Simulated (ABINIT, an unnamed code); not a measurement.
An input for ABINIT 10.8.3 (KIO3 (R3c)):

```
acell 3*1.0 Angstrom
rprim 
  3.140576631896 1.813212763813 5.136469555108
  -3.140576631896 1.813212763813 5.136469555108
  0.000000000000 -3.626425527694 5.136469555084
ntypat 3
znucl 19 53 8
natom 10
typat 1 1 2 2 3 3 3 3 3 3
xred 
  0.245790140000 0.245790140000 0.245790140000
  0.745790140000 0.745790140000 0.745790140000
  0.995903270000 0.995903270000 0.995903270000
  0.495903270000 0.495903270000 0.495903270000
  0.227187760000 0.740064830000 0.853433150000
  0.853433150000 0.227187760000 0.740064830000
  0.740064830000 0.853433150000 0.227187760000
  0.727187760000 0.353433150000 0.240064830000
  0.240064830000 0.727187760000 0.353433150000
  0.353433150000 0.240064830000 0.727187760000
pp_dirpath "pseudos"
pseudos "K.upf, I.upf, O.upf"
ecut 36
ngkpt 2 2 2
nshiftk 1
shiftk 0 0 0
kptopt 1
chksymbreak 0
istwfk *1
occopt 1
irdwfk 1
optdriver 4
nband 222
gwcalctyp 0
ecutsigx 36
symsigma 1
nkptgw 1
kptgw 
  0.0000000000 0.0000000000 0.0000000000
bdgw 
  33 36
ecuteps 5.2
irdscr 1
ppmodel 1
indata_prefix "in"
outdata_prefix "out"
tmpdata_prefix "tmp"
```

```sh
OMP_NUM_THREADS=1 mpirun -n 4 abinit run.abi > log
```

Q: Estimate wall time and host memory on 4 MPI ranks of Intel Xeon Platinum 8559C (Emerald Rapids), shared host.

It took 29 s; on shared hardware allow 15 s to 59 s. Peak host memory was 2.5 GiB.

[Paths, hosts, dates, memory and timing lines, banners, echoed tables and standing remarks are left out of the program output.]

[Logs are printed without paths, hosts, clocks, repeated set-up lines and the standing remarks that a program may print on its own settings, such as how far it seeks lower states.]

[Runs of the session that timed out or met a known fault of the program may be left out.]

[Hosts, paths, dates, database ids (printed as entryN), source tags and the programs' standing remarks are cut or masked in the printed files.]

[G0W0 gaps are taken among the corrected bands and points alone; a level outside them can change the order at an edge.]

[Where the unnamed code stands beside ABINIT at settings called matched, ABINIT's density can come from a denser mesh and the files from another edition; pairs whose starting gaps differed by over 0.03 eV were left out, so agreement reads better than it is.]
